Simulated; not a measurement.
# Na_i (6-fold void) (−1) in a 60-atom cell of Na3BrO (Pm-3m), part 2 of 2

Wanted: the geometry of Na_i (6-fold void) at charge −1 in Na3BrO (Pm-3m), and the states that it brings. We take a cell of 60 host atoms with 1 Na put in.

Plane-wave PAW DFT, PBEsol; relaxation and single points of a defect supercell at fixed charge in a uniform background.

So far: Starting point; Geometry, PBEsol.

### 3. Single point

Level of this step: plane-wave PAW DFT, PBEsol; single point of a charged defect supercell on the structure relaxed with PBEsol.

Defect states can disperse in a cell of this size, so the energy is taken again at a 2×2×2 shifted mesh, on the relaxed structure. This run also reports how far each state near the gap is spread.

The sampling is now a 2×2×2 shifted mesh.

qm1.point/input.yaml reads:

```yaml
crystal:
  checkpoint: "../qm1.relax.run"
  host: checkpoint
total_charge: -1
basis:
  ecutwfc: 420
  xc_grid: 2
hamiltonian:
  xc: pbesol
kpoints:
  mp_grid: { grid: [2, 2, 2], shift: [0.5, 0.5, 0.5] }
scf:
  occupations: { method: fermi_dirac, width: 0.01 }
  max_iter: 100
output:
  forces: true
  eigenvalues: true
  charged_corrections:
    epsilon: 3.26
    static_epsilon: 9.4
    defect_position: [0.833333, 0.583333, 0.0]
  eigenstates: { localisation: true }
  populations: true
  band_densities: [{ bands: [v1, v1] }, { bands: [c1, c1] }]
  write_density: true
  write_potential: true
  volumetric_format: npy
checkpoint:
  read: "../qm1.relax.run"
  write: "../qm1.point.run"
  compress: false
  write_wavefunctions: false
  write_every: 100000
```

Run with:

```sh
> dft run input.yaml --threads 4 --pin off --max-ram 7536MiB --backend cpu --events-out ev --progress --plain --runs-dir out
```

Numbers of over 12 decimals in the logs are rounded to 6 here.

The log of the run:

```text
[...]
crystal.checkpoint: the structure is that of <dir>, a `relax` run, at its step 13: its result, under pbesol at a charge of -1 e; 61 atoms read, 0 with a starting moment; crystal.structure_sha256 for this input is
[...]
Crystal: 61 atoms, lattice volume = 1124.429 Å³
Basis set: ecut = 420 eV, 22007 PW (Γ), exchange–correlation on 144×180×128 points (8 copies of the dense FFT grid, shifted against one another)
Bands: 306, of which v1, the nominal top of the filled ones, is band 245 counted from 1 (244 counted from 0)
Symmetry: 1 space group operations
[...]
k-points: 4 of 8 (time reversal used)
[...]
SCF iter   6: F=-94219.318679 eV  HF=-94219.318679 eV  |F-HF|=1.14e-8  |Δ(HF+E_count)|=   3.13e-9  Δρ=1.40e-6  dr2=3.12e-8  ethr=2.04e-11  ⟨swp⟩=13.2  Hψ=8006  notcnv=0
SCF 1 converged in 6 iterations: F = -94219.318679 eV  dr2 = 3.12e-8
[...]
SCF converged after 6 iterations
Free energy (F): -94219.318679 eV
[...]
Internal energy: -94219.318679 eV  (E = F + TS)
E sigma→0 (E₀):  -94219.318679 eV
Fermi energy:    6.575289 eV
[...]
--- Forces (eV/Å), atoms counted from 1 ---
  atom   1  Na     0.00024641    -0.00013949     0.00007961
  atom   2  Na     0.00027703     0.00043205    -0.00106600
  [... 6 atoms left out ...]
  atom   9  Na     0.00176916    -0.00455080    -0.00326699
  [... 5 atoms left out ...]
  atom  15  O     -0.00230321     0.01796358     0.00527317
  [... 14 atoms left out ...]
  atom  30  O     -0.00071404     0.01035809     0.00449972
  [... 5 atoms left out ...]
  atom  36  Na    -0.00028299    -0.00008985    -0.00090187
  atom  37  Na    -0.00103916     0.00445772     0.00104687
  [... 2 atoms left out ...]
  atom  40  Br    -0.01605907    -0.00102560    -0.00170984
  [... 1 atom left out ...]
  atom  42  Br     0.01863303    -0.00216650    -0.00082765
  atom  43  O      0.00192864    -0.01723167    -0.00449389
  [... 14 atoms left out ...]
  atom  58  O      0.00190560    -0.00880045    -0.00396154
  [... 2 atoms left out ...]
  atom  61  Na    -0.00267157     0.01139149     0.00977167
  max |Σ_I F_I| component: 1.68e-5 eV/Å
--- Charged-cell corrections in eV (Makov–Payne, q = -1.000 e, ε = 3.260 of the electrons, 9.400 with the ions) ---
[...]
E_corr1          = +0.589695  (monopole, q²α_M/2εL)
  F Makov-Payne    = n/a  (the rows are of the electrons' constant alone; dft place-levels tells what screens the charge)
[...]
--- Band table (eV) ---
[...]
[... further k-points left out ...]
--- Löwdin populations: 61 sites ---
  site symbol       q [e]
     0     Na      8.3638
     1     Na      8.3638
  [... 6 atoms left out ...]
     8     Na      8.3841
  [... 5 atoms left out ...]
    14      O      7.2727
  [... 14 atoms left out ...]
    29      O      7.2719
  [... 5 atoms left out ...]
    35     Na      8.3973
    36     Na      8.3839
  [... 2 atoms left out ...]
    39     Br      7.5532
  [... 1 atom left out ...]
    41     Br      7.5532
    42      O      7.2727
  [... 14 atoms left out ...]
    57      O      7.2719
  [... 2 atoms left out ...]
    60     Na      8.3820
  spilling = 0.004591 (of n_electrons = 490.000000)
--- Band densities, each state counted as filled ---
  window                                       electrons  max residual (eV)  cut levels
  bands: [v1, v1]                               2.000000             1.7e-9           0
  bands: [c1, c1]                               2.000000             2.1e-4           0
```

Elapsed: 1.8 min, on 4 threads of Arm Neoverse V1, shared host; peak memory 5.4 GiB; 6.9 min of CPU time.

Under PBEsol at a 2×2×2 shifted mesh the largest force component on this structure is 0.02 eV/Å.

From eigenstates.tsv, first k-point; energies on the run's zero. The participation number counts the atoms that a state is spread over, of 61; bands count from 0.

```tsv
spin	band	energy (eV)	occupation	participation	largest share on	share
both	239	3.579	2.00	10.2	O44	0.14
both	240	3.618	2.00	10.6	O44	0.15
both	241	3.624	2.00	11.4	O44	0.16
both	242	3.651	2.00	3.7	O44	0.50
both	243	3.669	2.00	4.3	O44	0.45
both	244	6.302	2.00	57.0	Na36	0.03
both	245	6.849	0.00	56.0	Na20	0.03
both	246	7.321	0.00	56.3	Na46	0.03
both	247	7.481	0.00	43.2	Na36	0.06
both	248	7.886	0.00	49.5	Na36	0.04
both	249	7.994	0.00	50.8	Na36	0.04
```

Under PBEsol at the first k-point of a 2×2×2 shifted mesh, the highest filled state is spread over 57 of 61 atoms, and the lowest empty one, 0.55 eV above it, is spread over 56 of 61 atoms.

Valence electrons by atom (Löwdin), nearest atoms first, with the excess over far atoms of the same element, which can also hold differences between inequivalent host sites (the log counts sites from 0):

```tsv
atom	distance from the centre (Å)	electrons	excess
Na61	1.04	8.382	0.014
Na36	2.31	8.397	0.029
Br40	2.50	7.553	-0.002
Br42	2.51	7.553	-0.002
Na37	2.56	8.384	0.016
Na9	2.56	8.384	0.016
O30	3.01	7.272	-0.010
O58	3.01	7.272	-0.010
```

Smooth density of the highest filled band in the ab plane at fractional z = 1.000, through the centre, with atoms of Na and Br within 0.45 Å of it.

Ten steps, logarithmic in the rise over the least value, from '0' (0.04 × 1e-2 Å⁻³) to '9' (1.12 × 1e-2 Å⁻³), each cell a mean:
```
88614666544455566543345540688
64356665212224555447525540367
35666642677753455345345554322
55666427866853556555566666665
66455338977624566655445667765
87455415764145666533321467755
55676542123566664467873367765
77776665555566544767983478887
76666666533355435899954688887
32134554366345431565357788875
88732454254356554445778887636
98853555445566666777888875279
66645666554455667777778763499
64456665411103566556567763267
35666652468861355488567765322
55666534767982455444566666555
33555436877853566655555566654
74355434665335666532321355535
53566543213456653368874045425
45666655555566532786785145554
55555665433355414776752456665
22234554266245421555335666653
67622454254355554334556665335
58732555444556665555566653377
```
Columns run along a (10.2 Å), rows up along b (12.8 Å). Atoms in or near the plane, at fractional coordinates: Na at (0.00, 0.25), Na at (0.33, 0.08), Na at (0.65, 0.40), Br at (0.00, 0.00), Br at (0.34, 0.33), Br at (0.67, 0.17), Na at (0.02, 0.77), Na at (0.33, 0.58), Na at (0.67, 0.92), Br at (0.02, 0.49), Br at (0.33, 0.84), Br at (0.65, 0.68).

Smooth density of the lowest empty band in the ab plane at fractional z = 1.000, through the centre, with atoms of Na and Br within 0.45 Å of it.

Ten steps, logarithmic in the rise over the least value, from '0' (0.03 × 1e-2 Å⁻³) to '9' (1.10 × 1e-2 Å⁻³), each cell a mean:
```
99746776542234555433446652589
86567775345533455347635552478
35677754799853455334235554222
55677537976644555421234555555
66566327877545665543113466664
87455325775456666566640467766
55665432223456666689972467875
76655432123456654457983578887
65444432101245545799955788887
23223332055234434676457888875
99754443243023332124678887646
98645554311133445567788886379
77556665432123456666788874489
87666665434432456567567763278
54566654478862355588567764124
24556543567872466555566665322
12455535889854677665445555431
64355435887546777644542355535
63455432212467775589985256536
44555554444667653897884466654
44445555433466634898863677765
55434565467456533788646777654
99733565465456543344567776557
78834666544555555445567765377
```
Columns run along a (10.2 Å), rows up along b (12.8 Å). Atoms in or near the plane, at fractional coordinates: Na at (0.00, 0.25), Na at (0.33, 0.08), Na at (0.65, 0.40), Br at (0.00, 0.00), Br at (0.34, 0.33), Br at (0.67, 0.17), Na at (0.02, 0.77), Na at (0.33, 0.58), Na at (0.67, 0.92), Br at (0.02, 0.49), Br at (0.33, 0.84), Br at (0.65, 0.68).

Valence density in the ab plane at fractional z = 1.000, through the centre, with atoms of Na and Br within 0.45 Å of it. It is the smooth field of the valence electrons, not physical close to the nuclei.

Ten steps, logarithmic in the rise over the least value, from '0' (0 e/Å³) to '9' (16 e/Å³), each cell a mean:
```
34320000000000000035530002343
32100000122221000389951001234
10000012344432000478620000111
12100023423432000121000000000
88610124434421000000100000014
99610123333210000123321000037
64100001111000002344432100025
00000000000000013432442100000
00000000145410023444421000000
11110001699720012333210000001
34331002788400000110000000123
33431000221000000000000000234
34431000000000000011100001244
43210000112211000378620001234
11000001344432101799610000112
00000013432442101565200000000
54200123433431000000000000002
98400013343210000012221100048
96200001111000001234443100158
21000000000000012442343100013
00000000145410013443432100000
22210001699720012333310000001
44321002788400001111000000123
24431000221000000000000001343
```
Columns run along a (10.2 Å), rows up along b (12.8 Å). Atoms in or near the plane, at fractional coordinates: Na at (0.00, 0.25), Na at (0.33, 0.08), Na at (0.65, 0.40), Br at (0.00, 0.00), Br at (0.34, 0.33), Br at (0.67, 0.17), Na at (0.02, 0.77), Na at (0.33, 0.58), Na at (0.67, 0.92), Br at (0.02, 0.49), Br at (0.33, 0.84), Br at (0.65, 0.68).

From the caveats of place-levels on the PBEsol run of this state at a 2×2×2 shifted mesh, each cut to its opening words:

- charge −1: it parts from the run at its places by a charge that spreads by about 4.1 Å along one vector (1.6 Å or more is wide), by its potential at epsilon 3.26, taken [...]
- charge −1: a band-filling correction moves a carrier to the host's band edge, which changes its energy by -1.096 eV
- charge −1: its alignment with the host at atomic sites is doubtful: a part of the defect, Na at [0.8338, 0.5841, 0.6216], stands 3.44 Å off the defect's place or the [...]
- charge −1: its alignment with the host at atomic sites is doubtful: the mean over the far sites moves by -0.1403 eV from their farther parts to their nearer, more than [...]
- charge −1: the far atoms show a dipole or second moment of the defect's charge, for which the correction takes or leaves out 0.1 eV: further moments aren't read, and the [...]
- charge −1: its displacements don't fall off away from the defect: farther atoms stand 0.022 Å off the host's places

### 4. What came out

```yaml
charge: −1
total_moment: none, the run has no spin polarisation
energy_gained_in_the_first_finished_relaxation_of_this_state_as_set_up: 3.15 eV, from the start as set up
largest_displacement_from_the_places_given_at_the_start: 1.17 Å
neighbours_of_na61: O 2.34, O 2.35, Na 2.40, Br 2.76, Br 2.77, Na 2.79, Na 2.79 Å
highest_filled_state_at_the_first_k_point: spread over 57 of 61 atoms
lowest_empty_state_at_the_first_k_point: 0.55 eV above it, spread over 56 of 61 atoms
```

In words: At charge −1 the cell relaxes by 3.15 eV from its start (a figure that depends in part on that start) in its first finished relaxation; after the last one (PBEsol) atoms stand up to 1.17 Å from the places given at the start; at the first k-point the highest filled state is spread over 57 of 61 atoms and the lowest empty one lies 0.55 eV above it. place-levels (PBEsol) holds charge −1 at 0 μB (lowest) and 2 μB (0.81 eV over the lowest), and puts (0/−1) at 2.00 eV (with band filling) above the valence top, with a gap of 1.94 eV. The energy fell by 3.147 eV from the randomly displaced start; against the sites as typed, Na51 ends farthest off, by 1.17 Å, once the mean shift is taken out. Na61 ends 1.04 Å from where it was put, so the defect's name tells the start alone. Against a neutral run at the same places, place-levels reads the difference in charge as wide (4.14 Å where it is widest against the cell, wide from 1.57 Å); the carrier so read can be that of either run. Under PBEsol at a 2×2×2 shifted mesh, the place-levels run that reads this state adds a band-filling term of -1.10 eV, which it does where it finds carriers beyond a band edge of the host. Keep in mind: PBEsol makes the gap too small and tends to spread out bound carriers.

[Logs are printed without paths, hosts, clocks, repeated set-up lines and the standing remarks that a program may print on its own settings, such as how far it seeks lower states.]

[Hosts, paths, dates, database ids (printed as entryN), source tags and the programs' standing remarks are cut or masked in the printed files.]

[A defect's name tells the site on which it was built; relaxed atoms can leave that site.]

[For some hosts the program warned that the k-mesh of the response run may be too coarse for force constants and the static dielectric constant; such warnings are not shown here.]
